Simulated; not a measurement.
## LuPd3 (Pm-3m): from the cell to its phonons

Aim: the vibrations of LuPd3 (Pm-3m), their spectra, and whether the structure is stable.

Main program and level: unnamed code; DFT PBEsol, scalar-relativistic, plane waves, PAW.

Most raw output is cut from this account.

## (1) Starting point

It takes space group Pm-3m (No. 221, cubic). Conventional cell: a = 4.029 Å, b = 4.029 Å, c = 4.029 Å, α = 90.00°, β = 90.00°, γ = 90.00°. Nearest to Lu lie 12 Pd at 2.85 Å. Nearest to Pd lie 4 Lu at 2.85 Å and 8 Pd at 2.85 Å. Farther neighbours are not listed.

## (2) Bringing the structure to rest

Harmonic phonons are second derivatives at a point where the forces vanish, and they are wanted at zero stress, so atoms and cell are relaxed first.

File input.yaml:

```yaml
crystal:
  lattice:
    - [4.029, 0.0, 0.0]
    - [0.0, 4.029, 0.0]
    - [0.0, 0.0, 4.029]
  atoms:
    - { symbol: Lu, position: [0.0, 0.0, 0.0] }
    - { symbol: Pd, position: [0.0, 0.5, 0.5] }
    - { symbol: Pd, position: [0.5, 0.0, 0.5] }
    - { symbol: Pd, position: [0.5, 0.5, 0.0] }
kpoints:
  mp_grid: { grid: [12, 12, 12] }
hamiltonian:
  xc: pbesol
scf:
  occupations: { method: gaussian, width: 0.1 }
output:
  forces: true
  stress: true
  eigenvalues: true
relax:
  adjacent_minimum: "off"
  f_tol: 0.005
  max_steps: 80
  cell: { stress_tol: 0.05 }
```

Started as:

```bash
$ dft run input.yaml --threads 8 --pin off --max-ram 14336MiB --backend cpu --events-out ev --progress --plain --runs-dir out
```

It took 11 s on 8 threads of Arm Neoverse V1, shared host; peak memory 0.6 GiB; 79 s of CPU time.

Relaxation path:

```tsv
step	energy less that of the first step (eV)	largest force component (eV/Å)	pressure (GPa)	volume (Å³)
1	0.0000	0.0000	-1.26	65.40
2	0.0017	0.0000	1.86	64.13
3	-0.0023	0.0000	-0.03	64.88
4*	-0.0021	0.0000	-0.03	64.88
```

Relaxation steps marked * repeat the geometry before them on a plane-wave basis chosen anew for their cell, so energy and pressure can jump there. Relaxation step 2 was tried and not accepted.

The run keeps the 48 symmetry operations that it works with, so distortions that break them were not tested.

```tsv
conventional cell, symmetrised	before	after	change
a (Å)	4.029	4.018	-0.3 %
b (Å)	4.029	4.018	-0.3 %
c (Å)	4.029	4.018	-0.3 %
volume (Å³/atom)	16.35	16.22	-0.8 %
```

Final coordinates:

```cif
data_structure
_symmetry_space_group_name_H-M 'P 1'
_symmetry_Int_Tables_number 1
_cell_length_a 4.0183
_cell_length_b 4.0183
_cell_length_c 4.0183
_cell_angle_alpha 90.000
_cell_angle_beta 90.000
_cell_angle_gamma 90.000
_cell_volume 64.88
loop_
_atom_site_label
_atom_site_type_symbol
_atom_site_fract_x
_atom_site_fract_y
_atom_site_fract_z
_atom_site_occupancy
Lu1 Lu 0.00000 0.00000 0.00000 1
Pd2 Pd 0.00000 0.50000 0.50000 1
Pd3 Pd 0.50000 0.00000 0.50000 1
Pd4 Pd 0.50000 0.50000 0.00000 1
```

This step gave:

```yaml
pressure: -0.02754 GPa
volume_per_atom: 16.22 Å³
gap_on_the_k_mesh: 0 eV
```

In this step the volume went from 16.35 to 16.22 Å³/atom.

## (3) Relaxing to small forces for the phonons

Phonons need a cell at rest on their own settings, so the relaxation is repeated with tight tolerances on forces and stress on the k mesh and occupations of the first response run.

input.yaml, the sections that differ from step 2:

```yaml
crystal:
  lattice:
    - [4.0182602858, 0.0, 0.0]
    - [0.0, 4.0182602858, 0.0]
    - [0.0, 0.0, 4.0182602858]
  atoms:
    - { symbol: Lu, position: [0.0, 0.0, 0.0] }
    - { symbol: Pd, position: [0.0, 0.5, 0.5] }
    - { symbol: Pd, position: [0.5, 0.0, 0.5] }
    - { symbol: Pd, position: [0.5, 0.5, 0.0] }
scf:
  occupations: { method: methfessel_paxton, width: 0.2 }
relax:
  adjacent_minimum: "off"
  f_tol: 0.001
  max_steps: 60
  cell: { stress_tol: 0.01 }
# kpoints, hamiltonian, output: as in step 2
```

The job ended after 11 s (8 threads; peak memory 0.6 GiB).

Little changed from the start: no atom moved by 0.005 Å and no cell edge by 0.1 %.

Numbers from this step:

| Property | Result |
| --- | --- |
| pressure | -3.39e-4 GPa |

The forces vanish by symmetry and the pressure is 0.000 GPa, within the tolerances set. The cell now holds 16.22 Å³/atom.

## (4) Zone-centre response

The zone centre comes first: it holds the modes that light can see, as far as symmetry allows. No field response is asked, since the mesh shows no gap.

input.yaml, the sections that differ from step 3:

```yaml
crystal:
  lattice:
    - [4.0179002458, 0.0, 0.0]
    - [0.0, 4.0179002458, 0.0]
    - [0.0, 0.0, 4.0179002458]
  atoms:
    - { symbol: Lu, position: [0.0, 0.0, 0.0] }
    - { symbol: Pd, position: [0.0, 0.5, 0.5] }
    - { symbol: Pd, position: [0.5, 0.0, 0.5] }
    - { symbol: Pd, position: [0.5, 0.5, 0.0] }
output:
  eigenvalues: true
phonons:
  method: dfpt
# kpoints, hamiltonian, scf: as in step 3
# relax: removed
```

The job ended after 68 s (8 threads; peak memory 3.1 GiB; 8.3 min of CPU time).

This step gave:

* sum-rule residual before enforcement: 1.12e-4 eV/Å²
* point group: m-3m
* highest optical mode at the zone centre (no LO-TO term): 183.0 cm⁻¹
* lowest optical zone-centre mode: 115.5 cm⁻¹

Patterns of degenerate modes are one choice out of their space. Modes at Γ, with each element's share of the kinetic energy:

```tsv
mode	frequency (cm⁻¹)	symmetry	Lu %	Pd %
1	0.0	acoustic	35	65
2	0.0	acoustic	35	65
3	0.0	acoustic	35	65
4	115.5	T1u	52	48
5	115.5	T1u	52	48
6	115.5	T1u	52	48
7	139.3	T2u	0	100
8	139.3	T2u	0	100
9	139.3	T2u	0	100
10	183.0	T1u	13	87
11	183.0	T1u	13	87
12	183.0	T1u	13	87
```

Displacements in mode 6 (115.5 cm⁻¹), the largest set to 1:
```
Lu1  0.00  0.84  0.60
Pd2  0.00 -0.19 -0.13
Pd3  0.00 -1.00 -0.13
Pd4  0.00 -0.19 -0.71
```

Displacements in mode 12 (183.0 cm⁻¹), the largest set to 1:
```
Lu1  0.00  0.04  0.48
Pd2  0.00 -0.08 -0.90
Pd3  0.00  0.09 -0.90
Pd4  0.00 -0.08  1.00
```

Before it was imposed, the acoustic sum rule was missed by 1.1e-4 eV/Å². Small misses are needed for a sound result but don't prove that mesh and cutoff are converged. The lowest optical mode is real, 116 cm⁻¹.

## (5) Response at finite wavevector

Stability and thermal properties need the whole zone. Linear response on a 2×2×2 q mesh gives force constants as far as a supercell of that size would.

Edit input.yaml of step 4 so:

```diff
@@ -20 +20,8 @@
   method: dfpt
+  qmesh: [2, 2, 2]
+  temperatures: { t_max: 1000, t_step: 50 }
+  qpath:
+    path:
+      - [[0.0, 0.0, 0.0], [0.0, 0.5, 0.0], [0.5, 0.5, 0.0], [0.0, 0.0, 0.0], [0.5, 0.5, 0.5], [0.0, 0.5, 0.0]]
+      - [[0.5, 0.5, 0.5], [0.5, 0.5, 0.0]]
+    npoints: 10
```

Run time: 5 min. Hardware: 8 threads; peak memory 2.8 GiB; 38 min of CPU time.

Numbers from this step:

```yaml
sum_rule_residual_before_enforcement: 1.19e-4 eV/Å²
lowest_frequency_on_the_path: 0 cm⁻¹
highest_frequency_on_the_path_or_at_a_solved_wavevector: 194.9 cm⁻¹
mean_frequency: 126.2 cm⁻¹
debye_temperature_second_moment: 244 K
logarithmic_mean_frequency: 120.5 cm⁻¹
lowest_mode_on_the_q_mesh_acoustic_modes_at_gamma_apart: 75.39 cm⁻¹
zero_point_energy_per_atom: 23.48 meV
heat_capacity_at_300_k: 24.14 J/(mol atoms K)
vibrational_entropy_at_300_k: 39.02 J/(mol atoms K)
```

Frequencies (cm⁻¹) solved at each irreducible wavevector; negative means imaginary. Frequencies by wavevector, by row:

```tsv
q in reciprocal lattice units	star	mode 1	mode 2	mode 3	mode 4	mode 10	mode 11	mode 12
0 0 0	1	0	0	0	115.5	183	183	183
0 0 -0.5	3	83.9	83.9	101.1	101.1	150.3	164.8	164.8
0 -0.5 -0.5	3	87.6	89.1	89.1	102.7	158.4	168.8	173.1
-0.5 -0.5 -0.5	1	75.4	75.4	75.4	85.2	185.7	185.7	194.9
```

Interpolated from a 2×2×2 q mesh, rough between the solved points. The phonon branches at the labelled points (cm⁻¹):

```tsv
point	branch 1	branch 2	branch 3	branch 4	branch 9	branch 10	branch 11	branch 12
Γ	0	0	0	116	139	183	183	183
halfway	51	51	81	115	141	175	176	176
X	84	84	101	101	150	150	165	165
halfway	86	90	95	109	153	156	166	169
M	88	89	89	103	158	158	169	173
halfway	60	70	104	111	153	169	169	176
Γ	0	0	0	116	139	183	183	183
halfway	69	69	106	106	141	172	172	181
R	75	75	75	85	186	186	186	195
halfway	84	92	92	96	164	168	175	182
X	84	84	101	101	150	150	165	165
jump to R	75	75	75	85	186	186	186	195
halfway	84	84	86	93	176	176	180	186
M	88	89	89	103	158	158	169	173
```

Tetrahedra on a 16×16×16 mesh, mean over bins of 2 cm-1. Interpolated from a 2×2×2 q mesh, rough between the solved points. Table of phonon density of states by wavenumber; read off at these points:

wavenumber (cm⁻¹), phonon density of states (1/cm⁻¹/cell) and a bar:
```
      1.0      0.000 
      7.0      0.000 
     11.0      0.000 
     17.0      0.001 
     21.0      0.001 
     27.0      0.002 
     33.0      0.004 #
     37.0      0.005 #
     43.0      0.007 #
     49.0      0.010 ##
     53.0      0.013 ##
     59.0      0.018 ###
     63.0      0.022 ###
     69.0      0.031 #####
     75.0      0.047 #######
     79.0      0.090 ##############
     83.0      0.118 ##################
     85.0      0.096 ###############
     91.0      0.084 #############
     95.0      0.088 #############
    101.0      0.124 ###################
    103.0      0.159 ########################
    105.0      0.156 ########################
    111.0      0.141 ######################
    115.0      0.196 ##############################
    117.0      0.116 ##################
    121.0      0.109 #################
    127.0      0.069 ###########
    133.0      0.086 #############
    137.0      0.080 ############
    139.0      0.130 ####################
    143.0      0.084 #############
    147.0      0.077 ############
    153.0      0.082 #############
    159.0      0.060 #########
    163.0      0.083 #############
    169.0      0.160 #########################
    171.0      0.185 ############################
    175.0      0.158 ########################
    179.0      0.130 ####################
    185.0      0.027 ####
    189.0      0.012 ##
    195.0      0.001
```

The partial phonon density of states has structure finer than the step of the table below, so its rows give means over 5 cm⁻¹, whole bins alone (the curve runs from -10 to 210 cm⁻¹). Peaks (cm⁻¹: height): Lu 82.8: 0.0615, 114.7: 0.0518, 170.1: 0.0230; Pd 114.7: 0.105, 139.6: 0.100, 171.5: 0.151.

Phonopy on the run's constants, 15x15x15 mesh, Gaussian sigma 2.0 cm-1. Interpolated from a 2×2×2 q mesh, rough between the solved points. The partial phonon density of states by wavenumber; means over each step; values in 1/cm⁻¹/cell:

```tsv
wavenumber (cm⁻¹)	Lu	Pd
-5	9.1e-6	1.6e-5
0	4.5e-5	8.7e-5
5	6.9e-6	1.2e-5
10	6.1e-5	1.1e-4
15	3.2e-4	5.8e-4
20	5.6e-4	0.00102
25	5.4e-4	9.6e-4
30	0.00157	0.00278
35	0.00140	0.00249
40	0.00226	0.00388
45	0.00329	0.00567
50	0.00382	0.00642
55	0.00612	0.00993
60	0.00656	0.0105
65	0.0104	0.0156
70	0.0136	0.0195
75	0.0255	0.0284
80	0.0496	0.0406
85	0.0524	0.0457
90	0.0397	0.0464
95	0.0371	0.0556
100	0.0418	0.0785
105	0.0492	0.0940
110	0.0466	0.0961
115	0.0482	0.100
120	0.0255	0.0792
125	0.00834	0.0684
130	0.00507	0.0693
135	0.00638	0.0766
140	0.00834	0.0937
145	0.00893	0.0716
150	0.00744	0.0584
155	0.00814	0.0547
160	0.0116	0.0565
165	0.0170	0.0885
170	0.0221	0.138
175	0.0169	0.138
180	0.0103	0.0950
185	0.00309	0.0337
190	2.2e-4	0.0106
195	5.8e-6	0.00249
200	0	7.8e-5
205	0	0
```

Harmonic thermodynamic functions per atom, from the density of states. Interpolated from a 2×2×2 q mesh, rough between the solved points. Thermodynamic functions, by row:

```tsv
T (K)	F_vib (meV/atom)	S (J/mol-atom/K)	C_V (J/mol-atom/K)
0	23.48	0	0
50	22.87	4.36	9.847
100	17.94	14.54	18.92
200	-5.47	29.4	23.19
300	-41.23	39.02	24.14
400	-85.46	46.02	24.48
500	-136.1	51.5	24.65
600	-191.9	56	24.74
700	-251.9	59.82	24.79
800	-315.7	63.13	24.83
900	-382.7	66.06	24.85
1000	-452.5	68.68	24.87
```

Harmonic mean-square displacement, third of the trace. Interpolated from a 2×2×2 q mesh, rough between the solved points. Mean square displacements, by row:

```tsv
T (K)	Lu1 U_eq (Å²)	Pd2 U_eq (Å²)	Pd3 U_eq (Å²)	Pd4 U_eq (Å²)
0	9.90e-4	0.00132	0.00132	0.00132
100	0.00183	0.00214	0.00214	0.00214
300	0.00491	0.00546	0.00546	0.00546
600	0.00971	0.01073	0.01073	0.01073
```

Symmetry leaves 4 wavevectors to solve. The lowest mode among them, the acoustic zeros apart, lies at q = (-0.5, -0.5, -0.5) and is real, 75.4 cm⁻¹.

## (6) Results

| Quantity | Value |
| --- | --- |
| space group after relaxation (within 0.01 Å) | Pm-3m |
| volume per atom | 16.2 Å³ |
| electronic character | no gap on this mesh |
| highest optical mode at the zone centre (no LO-TO term) | 183 cm⁻¹ |
| lowest optical zone-centre mode | 116 cm⁻¹ |
| lowest mode on the q mesh (acoustic modes at Γ apart) | 75.4 cm⁻¹ |
| highest frequency on the path or at a solved wavevector | 195 cm⁻¹ |
| zero-point energy per atom | 23.5 meV |
| heat capacity at 300 K | 24.1 J/(mol atoms K) |
| vibrational entropy at 300 K | 39.0 J/(mol atoms K) |
| Debye temperature (second moment) | 244 K |
| imaginary modes on the 2×2×2 q mesh | none |

In words: The structure is a minimum as far as tested: no mode is imaginary at the 4 irreducible wavevectors of the 2×2×2 mesh, and the softest away from the acoustic zeros lies at 75 cm⁻¹. The optical modes at Γ span 116 to 183 cm⁻¹. The highest mode in this list at Γ, 183.0 cm⁻¹, is mostly motion of Pd (87 % of the kinetic energy). The q mesh stands for a supercell only 8.0 Å across, so branches between the solved wavevectors are rough. With no gap, or one that is small against the smearing, the frequencies hang on the k mesh and the smearing, most of all near Kohn anomalies. The phonon runs are without spin polarisation, although the cell has an odd electron count. Spin-orbit coupling is left out, which can matter for the heavy elements here. A phonon run warned that its eigensolver left some bands unconverged in a pass. These are harmonic frequencies at zero temperature: anharmonic shifts, linewidths and thermal expansion are left out.

[Logs are printed without paths, hosts, clocks, repeated set-up lines and the standing remarks that a program may print on its own settings, such as how far it seeks lower states.]

[Hosts, paths, dates, database ids (printed as entryN), source tags and the programs' standing remarks are cut or masked in the printed files.]
